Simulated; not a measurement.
# Quasi-harmonic thermodynamics of BeSe (F-43m)

How much does BeSe expand with temperature?

What experiment has found for this phase:
- bulk modulus 92 GPa near room temperature (given in “High-Throughput Prediction of Finite-Temperature Properties using the Quasi-Harmonic Approximation”, 2016, arXiv:1603.06924)

Calculated with an electronic-structure code; DFT RPBE, scalar-relativistic, plane waves, PAW.

The database entry behind the starting cell differs from later determinations by our own check (about 1.3 % short), so it need not match the best structure at ambient conditions.

**1. The structure**

The structure is cubic, space group F-43m (No. 216). Conventional cell: a = 5.070 Å, b = 5.070 Å, c = 5.070 Å, α = 90.00°, β = 90.00°, γ = 90.00°. Nearest to Be lie 4 Se at 2.20 Å. Nearest to Se lie 4 Be at 2.20 Å. Farther neighbours and most contacts between anions are not listed.

**2. A first coarse run**

Before spending time, one coarse run tells the gap and the pressure of the starting cell.

input.yaml reads:

```yaml
crystal:
  lattice:
    - [0.0, 2.535, 2.535]
    - [2.535, 0.0, 2.535]
    - [2.535, 2.535, 0.0]
  atoms:
    - { symbol: Be, position: [0.0, 0.0, 0.0] }
    - { symbol: Se, position: [0.25, 0.25, 0.25] }
kpoints:
  mp_grid: { grid: [6, 6, 6] }
hamiltonian:
  xc: rpbe
scf:
  occupations: { method: gaussian, width: 0.1 }
output:
  forces: true
  stress: true
  eigenvalues: true
```

Command:

```bash
$ dft run input.yaml --threads 4 --pin off --max-ram 8192MiB --backend cpu --events-out ev --progress --plain --runs-dir out
```

Numbers of over 12 decimals in the logs are rounded to 6 here.

What it wrote:

```text
Engine: dft, aarch64-unknown-linux-gnu
Pseudopotentials: kind: paw
Pseudopotential: Be, paw, valence charge 2, recommended cutoff 420 eV (normal), Be.paw
Pseudopotential: Se, paw, valence charge 16, recommended cutoff 420 eV (normal), Se.paw
Functional definition: RPBE
  parameter kappa = 0.804
  parameter beta = 0.066725
  exchange = rpbe_x(kappa = kappa, mu = beta*pi^2/3)
  correlation = pbe_c(beta = beta)
Crystal: 2 atoms, lattice volume = 32.581 Å³
Basis set: ecut = 420 eV, 609 PW (Γ), exchange–correlation on 48×48×48 points (8 copies of the dense FFT grid, shifted against one another)
Bands: 13, of which v1, the nominal top of the filled ones, is band 9 counted from 1 (8 counted from 0)
Symmetry: 24 space group operations
Space group: F-43m (ITA 216), of the structure as read, at distance tolerance 3.2e-5 Å
k-points: 16 of 216 (time reversal used)
Non-local potential: Be, projectors of the file, l = 0: 2, l = 1: 2, l = 2: 1
Non-local potential: Se, projectors of the file, l = 0: 2, l = 1: 2, l = 2: 3, l = 3: 1
PAW form: soft (Blöchl's): semilocal exchange-correlation on the pseudo side does not see the compensation charge
PAW frozen core: Be, regenerated for the run's functional, and the local potential with it (the file was generated under x = pbe(κ = 0.804, μ = 0.219515), c = pbe(β = 0.066725))
PAW frozen core: Se, regenerated for the run's functional, and the local potential with it (the file was generated under x = pbe(κ = 0.804, μ = 0.219515), c = pbe(β = 0.066725))
PAW one-centre angular grid: Be, 110 points (default); XC on 64 Gauss nodes
PAW one-centre angular grid: Se, 590 points (default); XC on 64 Gauss nodes
Initial density: superposition of atomic densities (neutral atoms: chi_scale 0, normalization atom), corrected by the library's trained network
Initial wavefunctions: pseudopotential atomic-orbital guess
Functional: x = rpbe, c = pbe(β = 0.066725)
SCF iter   1: F=—  HF=-5570.300093 eV  |F-HF|=—  |Δ(HF+E_count)|=         —  Δρ=1.72e-3  dr2=5.77e-4  ethr=1.77e-3  ⟨swp⟩=5.2  Hψ=1230  notcnv=0
preconditioner: auto → none  [insulator: Δε(μ)=2.627 eV  Ē_g=12.467 eV  σ=0.100 eV  W_gap=1.00  n_scr=8 (ndim 8)  ℏωp=18.4 eV  f_vac=0.008  D(μ)=0.00/eV (n_scr^D=0)  ε∞_Penn≈3.2]
SCF iter   2: F=—  HF=-5570.300135 eV  |F-HF|=—  |Δ(HF+E_count)|=   4.22e-5  Δρ=1.09e-3  dr2=1.99e-4  ethr=3.21e-6  ⟨swp⟩=2.0  Hψ=479  notcnv=0
SCF iter   3: F=—  HF=-5570.300179 eV  |F-HF|=—  |Δ(HF+E_count)|=   4.33e-5  Δρ=4.26e-4  dr2=2.87e-5  ethr=1.11e-6  ⟨swp⟩=2.1  Hψ=269  notcnv=0
SCF iter   4: F=—  HF=-5570.300245 eV  |F-HF|=—  |Δ(HF+E_count)|=   6.63e-5  Δρ=7.41e-5  dr2=2.68e-6  ethr=1.59e-7  ⟨swp⟩=2.0  Hψ=265  notcnv=0
iter 5 did not close the SCF: its close was put off for the readings that it lacked (scf_convergence_deferred on its scf_iter line)
SCF iter   5: F=-5570.300245 eV  HF=-5570.300245 eV  |F-HF|=6.19e-9  |Δ(HF+E_count)|=   4.30e-7  Δρ=1.17e-5  dr2=4.24e-8  ethr=1.49e-8  ⟨swp⟩=2.0  Hψ=272  notcnv=0
SCF iter   6: F=-5570.300245 eV  HF=-5570.300245 eV  |F-HF|=3.69e-10  |Δ(HF+E_count)|=   2.01e-8  Δρ=3.49e-6  dr2=4.18e-9  ethr=2.36e-10  ⟨swp⟩=2.2  Hψ=720  notcnv=0
SCF 1 converged in 6 iterations: F = -5570.300245 eV  dr2 = 4.18e-9
  greatest PAW one-centre occupation: 1.000 electrons in one spin orbital (limit 2), on the Se atom at site 1 (counted from 0), in its partial waves of l = 2
SCF converged after 6 iterations
Free energy (F): -5570.300245 eV
Harris-Foulkes:  -5570.300245 eV  (|F-HF|=3.69e-10)
Internal energy: -5570.300245 eV  (E = F + TS)
E sigma→0 (E₀):  -5570.300245 eV
Fermi energy:    8.967574 eV
--- Per-component energies (eV) ---
  E_band       = -372.716093
  E_kinetic    = 140.534551
  E_local      = -2478.657397  (includes V_loc(G=0)·N_el)
  E_nonlocal   = -593.788385
  E_hartree    = 1229.032694
  E_xc         = -124.885464
  E_vxc        = -119.890899  (∫ρ·V_xc dr)
  E_paw        = -1976.539906  (= ΣΔE_a)
  E_vpaw       = 221.019197  (= ΣTr[D̂ρ^β])
  E_aug_tail   = -0.000578  (compensation charges beyond the density's cutoff)
  E_ewald      = -1765.714693
  E_core_change = -0.281065  (= ΣΔE_core)
  E_smearing   = -0.000000  (= −TS)
  E_closure    = 0.000000  (closes the sum)
  Σ components = -5570.300245   (vs F -5570.300245, Δ=0.00e0)
--- Forces (eV/Å), atoms counted from 1 ---
  atom   1  Be     0.00000000    -0.00000000    -0.00000000
  atom   2  Se    -0.00000000     0.00000000     0.00000000
  max |Σ_I F_I| component: 3.59e-16 eV/Å
--- Stress (GPa, compression-positive) ---
        7.581903       0.000000      -0.000000
        0.000000       7.581903       0.000000
       -0.000000       0.000000       7.581903
  P = ⅓ Tr σ = 7.5819 GPa (75.819 kbar)
--- Band table (eV; the first three rows and the last of 16) ---
  k-point 0: bands = [... 5 lower, -6.4160, 7.6488, 7.6488, 7.6488, 12.4813, 12.7078, 12.7078, 12.7078]
  k-point 1: bands = [... 5 lower, -6.1295, 5.5667, 7.2821, 7.2821, 12.4364, 13.2935, 13.2935, 14.8829]
  k-point 2: bands = [... 5 lower, -5.4241, 2.8686, 6.7317, 6.7317, 12.2847, 13.7547, 13.7547, 17.4782]
  k-point 15: bands = [... 5 lower, -4.4265, 2.7599, 4.0468, 4.3182, 12.3489, 13.6848, 16.8736, 17.5857]
```

Elapsed: 0.35 s, on 4 threads of Arm Neoverse V2, shared host; peak memory 0.27 GiB.

In the SCF lines HF is the Harris–Foulkes energy and dr2 the Hartree energy of the density residual, in eV; the loop may stop once dr2 is under the threshold and the program's other checks hold. Hψ counts applications of the Hamiltonian.

A gap read on the k-mesh alone can miss the band edges.

Numbers from this step:

```
pressure          : 7.582 GPa
gap on the k-mesh : 2.638 eV
volume per atom   : 16.29 Å³
```

The start is under 7.6 GPa at this level and looks like an insulator or semiconductor on this mesh.

**3. Finding the static equilibrium**

The vibrations must be taken about the equilibrium of this functional, not about the starting cell, so the structure is relaxed.

input.yaml, the sections that differ from step 2:

```yaml
kpoints:
  mp_grid: { grid: [8, 8, 8] }
scf:
  occupations: { method: gaussian, width: 0.02 }
relax:
  adjacent_minimum: "off"
  f_tol: 0.005
  max_steps: 80
  cell: { stress_tol: 0.05 }
# crystal, hamiltonian, output: as in step 2
```

What it wrote:

```text
[...]
Crystal: 2 atoms, lattice volume = 32.581 Å³
Basis set: ecut = 420 eV, 609 PW (Γ), exchange–correlation on 48×48×48 points (8 copies of the dense FFT grid, shifted against one another)
Bands: 13, of which v1, the nominal top of the filled ones, is band 9 counted from 1 (8 counted from 0)
Symmetry: 24 space group operations
[...]
k-points: 29 of 512 (time reversal used)
[...]
SCF iter   1: F=—  HF=-5570.304216 eV  |F-HF|=—  |Δ(HF+E_count)|=         —  Δρ=1.71e-3  dr2=5.22e-4  ethr=1.77e-3  ⟨swp⟩=6.3  Hψ=2372  notcnv=0
[...]
SCF iter   6: F=-5570.304389 eV  HF=-5570.304389 eV  |F-HF|=6.42e-10  |Δ(HF+E_count)|=   1.71e-8  Δρ=2.65e-6  dr2=2.41e-9  ethr=2.23e-10  ⟨swp⟩=2.3  Hψ=1276  notcnv=0
SCF 1 converged in 6 iterations: F = -5570.304389 eV  dr2 = 2.41e-9
[...]
relax step   1: F+E_penalty+E_count = -5570.30438904 eV  Δ(F+E_penalty+E_count) = +0.000e0 eV  max|allowed force component| = 1.723e-16 eV/Å  Δτ_max = 0.0000 Å  P = +7.537 GPa  Ω = 32.581 Å³  (6 SCF iters, dr2 threshold 1.00e-7 eV, accepted)
Crystal: 2 atoms, lattice volume = 34.838 Å³
Basis set: ecut = 420 eV, 701 PW (Γ), exchange–correlation on 48×48×48 points (8 copies of the dense FFT grid, shifted against one another)
[...]
iter 1 solved again at ethr=6.25e-5 eV; its pass at ethr=3.10e-3 eV (dr2=1.13e-2 eV) is discarded
[...]
SCF iter   6: F=-5570.366893 eV  HF=-5570.366893 eV  |F-HF|=4.71e-9  |Δ(HF+E_count)|=   1.17e-6  Δρ=2.43e-6  dr2=1.45e-9  ethr=1.11e-9  ⟨swp⟩=6.8  Hψ=1908  notcnv=0
SCF 2 converged in 6 iterations: F = -5570.366893 eV  dr2 = 1.45e-9
relax step   2: F+E_penalty+E_count = -5570.36689347 eV  Δ(F+E_penalty+E_count) = -6.250e-2 eV  max|allowed force component| = 6.859e-17 eV/Å  Δτ_max = 0.0000 Å  P = +1.670 GPa  Ω = 34.838 Å³  energy of the carried Pulay correction = -1.896e-4 eV  (6 SCF iters, dr2 threshold 2.00e-7 eV, accepted)
Crystal: 2 atoms, lattice volume = 35.538 Å³
Basis set: ecut = 420 eV, 725 PW (Γ), exchange–correlation on 48×48×48 points (8 copies of the dense FFT grid, shifted against one another)
[...]
SCF iter   5: F=-5570.370854 eV  HF=-5570.370854 eV  |F-HF|=1.09e-7  |Δ(HF+E_count)|=   7.24e-7  Δρ=1.25e-5  dr2=3.92e-8  ethr=1.11e-9  ⟨swp⟩=6.5  Hψ=1951  notcnv=0
SCF 3 converged in 5 iterations: F = -5570.370854 eV  dr2 = 3.92e-8
relax step   3: F+E_penalty+E_count = -5570.37085399 eV  Δ(F+E_penalty+E_count) = -3.961e-3 eV  max|allowed force component| = 8.327e-17 eV/Å  Δτ_max = 0.0000 Å  P = +0.191 GPa  Ω = 35.538 Å³  energy of the carried Pulay correction = -2.459e-4 eV  (5 SCF iters, dr2 threshold 2.00e-7 eV, accepted)
[...]
relax step   4: F+E_penalty+E_count = -5570.37090378 eV  Δ(F+E_penalty+E_count) = -4.979e-5 eV  max|allowed force component| = 7.271e-17 eV/Å  Δτ_max = 0.0000 Å  P = +0.006 GPa  Ω = 35.631 Å³  energy of the carried Pulay correction = -2.532e-4 eV  (3 SCF iters, dr2 threshold 9.07e-8 eV, accepted)
Basis set: ecut = 420 eV, 725 PW (Γ), exchange–correlation on 50×50×50 points (8 copies of the dense FFT grid, shifted against one another)
[...]
SCF iter   8: F=-5570.371230 eV  HF=-5570.371230 eV  |F-HF|=5.46e-12  |Δ(HF+E_count)|=  8.00e-11  Δρ=6.37e-8  dr2=2.61e-12  ethr=1.00e-12  ⟨swp⟩=5.0  Hψ=1377  notcnv=0
SCF 5 converged in 8 iterations: F = -5570.371230 eV  dr2 = 2.61e-12
relax step   5: F+E_penalty+E_count = -5570.37122980 eV  Δ(F+E_penalty+E_count) = -3.260e-4 eV  max|allowed force component| = 6.946e-17 eV/Å  Δτ_max = 0.0000 Å  P = +0.014 GPa  Ω = 35.631 Å³  stress off target by 1.44e-2 GPa  SCF on the basis re-selected at this cell (its energy is not comparable with the rows above)  (8 SCF iters)
basis re-selected at this cell: Δ(F+E_penalty+E_count) = -3.260e-4 eV, ΔP = +0.008 GPa vs the last step (what re-selecting the basis moved, of the pressure what is left beyond the Pulay correction that the steps carried, after the strain that the cell walked since its last selection, with what the two solves' SCF thresholds leave and, on support functions, any second-order correction that the steps lacked; it is no measure of the basis error at this ecutwfc). The dense FFT grid was sized anew with the basis: this SCF ran on 25×25×25 points, the steps before it on 24×24×24, so part of this shift can come from that change (see relax.cell in the input reference). [rest of the remark cut]
SCF converged after 8 iterations
Free energy (F): -5570.371230 eV
[...]
Internal energy: -5570.371230 eV  (E = F + TS)
E sigma→0 (E₀):  -5570.371230 eV
Fermi energy:    7.898306 eV
[...]
--- Stress (GPa, compression-positive) ---
        0.014375      -0.000000       0.000000
       -0.000000       0.014375       0.000000
        0.000000       0.000000       0.014375
  P = ⅓ Tr σ = 0.0144 GPa (0.144 kbar)
--- Band table (eV; the first three rows and the last of 29) ---
  k-point 0: bands = [... 5 lower, -7.0057, 6.4767, 6.4767, 6.4767, 10.6490, 11.5507, 11.5507, 11.5507]
  k-point 1: bands = [... 5 lower, -6.8630, 5.2345, 6.2829, 6.2829, 10.9792, 11.8785, 11.8785, 12.4882]
  k-point 2: bands = [... 5 lower, -6.4770, 3.2542, 5.8971, 5.8971, 10.9043, 12.4054, 12.4054, 14.6115]
  k-point 28: bands = [... 5 lower, -5.3258, 2.2514, 2.9384, 3.4263, 12.6771, 13.5420, 13.9583, 14.2625]
--- Relaxed structure (4 steps of the walk, 4 accepted, 1 SCFs on fresh bases) ---
  F+E_penalty+E_count = -5570.37122980 eV   max|allowed force component| = 6.946e-17 eV/Å   (the final SCF, on the basis selected at the relaxed cell)
  cell:  # Å, volume = 35.6305 Å³
    - [0, 2.611745, 2.611745]
    - [2.611745, 0, 2.611745]
    - [2.611745, 2.611745, 0]
  atoms:
    - { symbol: Be, position: [0, 0, 0] }
    - { symbol: Se, position: [0.25, 0.25, 0.25] }
```

Elapsed: 2 s, on 4 threads; peak memory 0.32 GiB; 6.5 s of CPU time.

Relaxation path:

```csv
step,energy less that of the first step (eV),largest force component (eV/Å),pressure (GPa),volume (Å³)
1,0.0000,0.0000,7.54,32.58
2,-0.0625,0.0000,1.67,34.84
3,-0.0665,0.0000,0.19,35.54
4,-0.0665,0.0000,0.01,35.63
5*,-0.0668,0.0000,0.01,35.63
```

Relaxation steps marked * repeat the geometry before them on a plane-wave basis chosen anew for their cell, so energy and pressure can jump there.

Forces are held to the 24 operations that the run works with; a distortion that breaks them can't arise in this run.

```csv
"conventional cell, symmetrised",before,after,change
a (Å),5.070,5.223,+3.0 %
b (Å),5.070,5.223,+3.0 %
c (Å),5.070,5.223,+3.0 %
volume (Å³/atom),16.29,17.82,+9.4 %
```

The relaxed structure:

```cif
data_structure
_symmetry_space_group_name_H-M 'P 1'
_symmetry_Int_Tables_number 1
_cell_length_a 3.6936
_cell_length_b 3.6936
_cell_length_c 3.6936
_cell_angle_alpha 60.000
_cell_angle_beta 60.000
_cell_angle_gamma 60.000
_cell_volume 35.63
loop_
_atom_site_label
_atom_site_type_symbol
_atom_site_fract_x
_atom_site_fract_y
_atom_site_fract_z
_atom_site_occupancy
Be1 Be 0.00000 0.00000 0.00000 1
Se2 Se 0.25000 0.25000 0.25000 1
```

Numbers from this step:

- pressure: 0.01438 GPa
- gap on the k-mesh: 2.843 eV
- volume per atom: 17.82 Å³

The relaxation ends with a pressure of 0.01 GPa.

**4. A second relaxation**

The relaxation is run once more from where the first one ended, as the script does after a large change of volume or of the gap, with mesh and occupations reviewed.

input.yaml, the sections that differ from step 3:

```yaml
crystal:
  lattice:
    - [0.0, 2.6117445807, 2.6117445807]
    - [2.6117445807, 0.0, 2.6117445807]
    - [2.6117445807, 2.6117445807, 0.0]
  atoms:
    - { symbol: Be, position: [0.0, 0.0, 0.0] }
    - { symbol: Se, position: [0.25, 0.25, 0.25] }
output:
  forces: true
  stress: true
  eigenvalues: true
  write_density: true
  write_potential: true
  elf: true
  volumetric_format: npy
# kpoints, hamiltonian, scf, relax: as in step 3
```

What it wrote:

```text
[...]
Crystal: 2 atoms, lattice volume = 35.631 Å³
Basis set: ecut = 420 eV, 725 PW (Γ), exchange–correlation on 50×50×50 points (8 copies of the dense FFT grid, shifted against one another)
Bands: 13, of which v1, the nominal top of the filled ones, is band 9 counted from 1 (8 counted from 0)
Symmetry: 24 space group operations
[...]
k-points: 29 of 512 (time reversal used)
[...]
SCF iter   1: F=—  HF=-5570.370863 eV  |F-HF|=—  |Δ(HF+E_count)|=         —  Δρ=1.66e-3  dr2=5.38e-4  ethr=1.77e-3  ⟨swp⟩=6.5  Hψ=2324  notcnv=0
[...]
SCF iter   6: F=-5570.371230 eV  HF=-5570.371230 eV  |F-HF|=1.28e-9  |Δ(HF+E_count)|=   2.40e-8  Δρ=1.11e-6  dr2=3.54e-10  ethr=2.60e-10  ⟨swp⟩=4.9  Hψ=1860  notcnv=0
SCF 1 converged in 6 iterations: F = -5570.371230 eV  dr2 = 3.54e-10
[...]
relax step   1: F+E_penalty+E_count = -5570.37122980 eV  Δ(F+E_penalty+E_count) = +0.000e0 eV  max|allowed force component| = 1.382e-16 eV/Å  Δτ_max = 0.0000 Å  P = +0.014 GPa  Ω = 35.631 Å³  (6 SCF iters, dr2 threshold 1.00e-7 eV, accepted)
[...]
SCF iter   1: F=—  HF=-5570.371185 eV  |F-HF|=—  |Δ(HF+E_count)|=         —  Δρ=1.69e-6  dr2=5.80e-10  ethr=6.22e-7  ⟨swp⟩=2.0  Hψ=3144  notcnv=0
eigensolver tolerance schedule: the retry pair's looser diagonalisation over-reported the residual by 193051.38 of it (diagonalisation noise at an unbounded share of the residual, at the tolerance the schedule requests for it); recorded, not acted on — ethr = c·dr2/N_el stays at c = 1.0e-1
[...]
SCF iter   2: F=—  HF=-5570.371230 eV  |F-HF|=—  |Δ(HF+E_count)|=   4.52e-5  Δρ=7.22e-7  dr2=1.43e-10  ethr=3.22e-12  ⟨swp⟩=3.4  Hψ=851  notcnv=0
[...]
SCF iter   4: F=-5570.371230 eV  HF=-5570.371230 eV  |F-HF|=1.09e-11  |Δ(HF+E_count)|=  9.09e-11  Δρ=9.92e-8  dr2=2.74e-12  ethr=1.00e-12  ⟨swp⟩=5.0  Hψ=1376  notcnv=0
SCF 2 converged in 4 iterations: F = -5570.371230 eV  dr2 = 2.74e-12
relax step   2: F+E_penalty+E_count = -5570.37122980 eV  Δ(F+E_penalty+E_count) = -1.022e-9 eV  max|allowed force component| = 1.567e-16 eV/Å  Δτ_max = 0.0000 Å  P = +0.014 GPa  Ω = 35.631 Å³  stress off target by 1.44e-2 GPa  SCF on the basis re-selected at this cell (its energy is not comparable with the rows above)  (4 SCF iters)
[...]
SCF converged after 4 iterations
Free energy (F): -5570.371230 eV
[...]
Internal energy: -5570.371230 eV  (E = F + TS)
E sigma→0 (E₀):  -5570.371230 eV
Fermi energy:    7.898300 eV
[...]
--- Stress (GPa, compression-positive) ---
        0.014390      -0.000000      -0.000000
        0.000000       0.014390       0.000000
        0.000000       0.000000       0.014390
  P = ⅓ Tr σ = 0.0144 GPa (0.144 kbar)
--- Band table (eV; the first three rows and the last of 29) ---
  k-point 0: bands = [... 5 lower, -7.0058, 6.4767, 6.4767, 6.4767, 10.6490, 11.5507, 11.5507, 11.5507]
  k-point 1: bands = [... 5 lower, -6.8630, 5.2345, 6.2829, 6.2829, 10.9791, 11.8785, 11.8785, 12.4882]
  k-point 2: bands = [... 5 lower, -6.4770, 3.2542, 5.8971, 5.8971, 10.9043, 12.4054, 12.4054, 14.6115]
  k-point 28: bands = [... 5 lower, -5.3259, 2.2514, 2.9384, 3.4263, 12.6770, 13.5420, 13.9583, 14.2625]
--- Relaxed structure (1 steps of the walk, 1 accepted, 1 SCFs on fresh bases) ---
[...]
cell:  # Å, volume = 35.6305 Å³
    - [0.0, 2.6117445807, 2.6117445807]
    - [2.6117445807, 0.0, 2.6117445807]
    - [2.6117445807, 2.6117445807, 0.0]
  atoms:
    - { symbol: Be, position: [0.0, 0.0, 0.0] }
    - { symbol: Se, position: [0.25, 0.25, 0.25] }
```

It took 1 s on 4 threads; peak memory 0.32 GiB.

Little changed from the start: no atom moved by 0.005 Å and no cell edge by 0.1 %.

This step gave:

```yaml
pressure: 0.01439 GPa
```

Electrostatic potential energy in the ac plane of a cell with a along [110], b along [-110] and c along [001] of the cube at fractional y = 0.000, with atoms of Be and Se within 0.2 Å of it. With pseudopotentials it is smooth inside the atoms' cores, unlike the true potential.

Values in eV, 8 rows by 16 columns, each cell a mean:
```
-19  -5   2  -4  -5   0   0 -16 -19  -5   2  -4  -5   0   0 -16
  6   5  -9  -4  -2 -10   1   6   6   5  -9  -4  -2 -10   1   6
 10   7  -7  -7  -5 -10   3  10  10   7  -7  -7  -5 -10   3  10
 11  10   7   1   0   5   9  11  11  10   7   1   0   5   9  11
 11  11  11  10  10  11  11  11  11  11  11  10  10  11  11  11
 10  10  11  11  11  11  11  10  10  10  11  11  11  11  11  10
  2   6   9  11  11  10   8   3   2   6   9  11  11  10   8   3
-24  -8   6   9   9   8  -1 -21 -24  -8   6   9   9   8  -1 -21
```
Columns run along a (7.4 Å; values clipped at the 3rd and 97th percentile), rows up along c (5.2 Å), edges of the conventional cell, whose origin can differ from the input's. Atoms in or near the plane, at fractional coordinates: Be at (0.50, 0.00), Be at (0.00, 0.00), Se at (0.75, 0.75), Se at (0.25, 0.75).

ELF in the ac plane of a cell with a along [110], b along [-110] and c along [001] of the cube at fractional y = 0.000, with atoms of Be and Se within 0.2 Å of it. It is the smooth field of the valence electrons, not physical close to the nuclei.

Ten even steps from '0' (0.01) to '9' (0.89), each cell a mean:
```
038988898301699889961
279987899724999889994
379963699735997447995
268841488523786226873
137875787302577667751
015788875100368888630
002577752000136776310
000133310000002332000
000000000000000000000
100000000011000000001
221000001222100000012
321000001232210000122
111211121111121111211
004565654000256556520
```
Columns run along a (7.4 Å), rows up along c (5.2 Å), edges of the conventional cell, whose origin can differ from the input's. Atoms in or near the plane, at fractional coordinates: Be at (0.50, 0.00), Be at (0.00, 0.00), Se at (0.75, 0.75), Se at (0.25, 0.75).

Valence density in the ac plane of a cell with a along [110], b along [-110] and c along [001] of the cube at fractional y = 0.000, with atoms of Be and Se within 0.2 Å of it. It is the smooth field of the valence electrons, not physical close to the nuclei.

Ten steps, logarithmic in the rise over the least value, from '0' (0 e/Å³) to '9' (34 e/Å³), each cell a mean:
```
011111111100111111110
011234321101123443211
012378732100125885210
001489841000126996210
001257521000024664200
000123210000012222100
000011100000001111000
000000000000000000000
000000000000000000000
000000000000000000000
000000000000000000000
000000000000000000000
000000000000000000000
000000000000000000000
```
Columns run along a (7.4 Å), rows up along c (5.2 Å), edges of the conventional cell, whose origin can differ from the input's. Atoms in or near the plane, at fractional coordinates: Be at (0.50, 0.00), Be at (0.00, 0.00), Se at (0.75, 0.75), Se at (0.25, 0.75).

[end of part 1 of 2]

[Logs are printed without paths, hosts, clocks, repeated set-up lines and the standing remarks that a program may print on its own settings, such as how far it seeks lower states.]

[Hosts, paths, dates, database ids (printed as entryN), source tags and the programs' standing remarks are cut or masked in the printed files.]

[A step with changed settings may run another functional than the one named; its input shows which.]
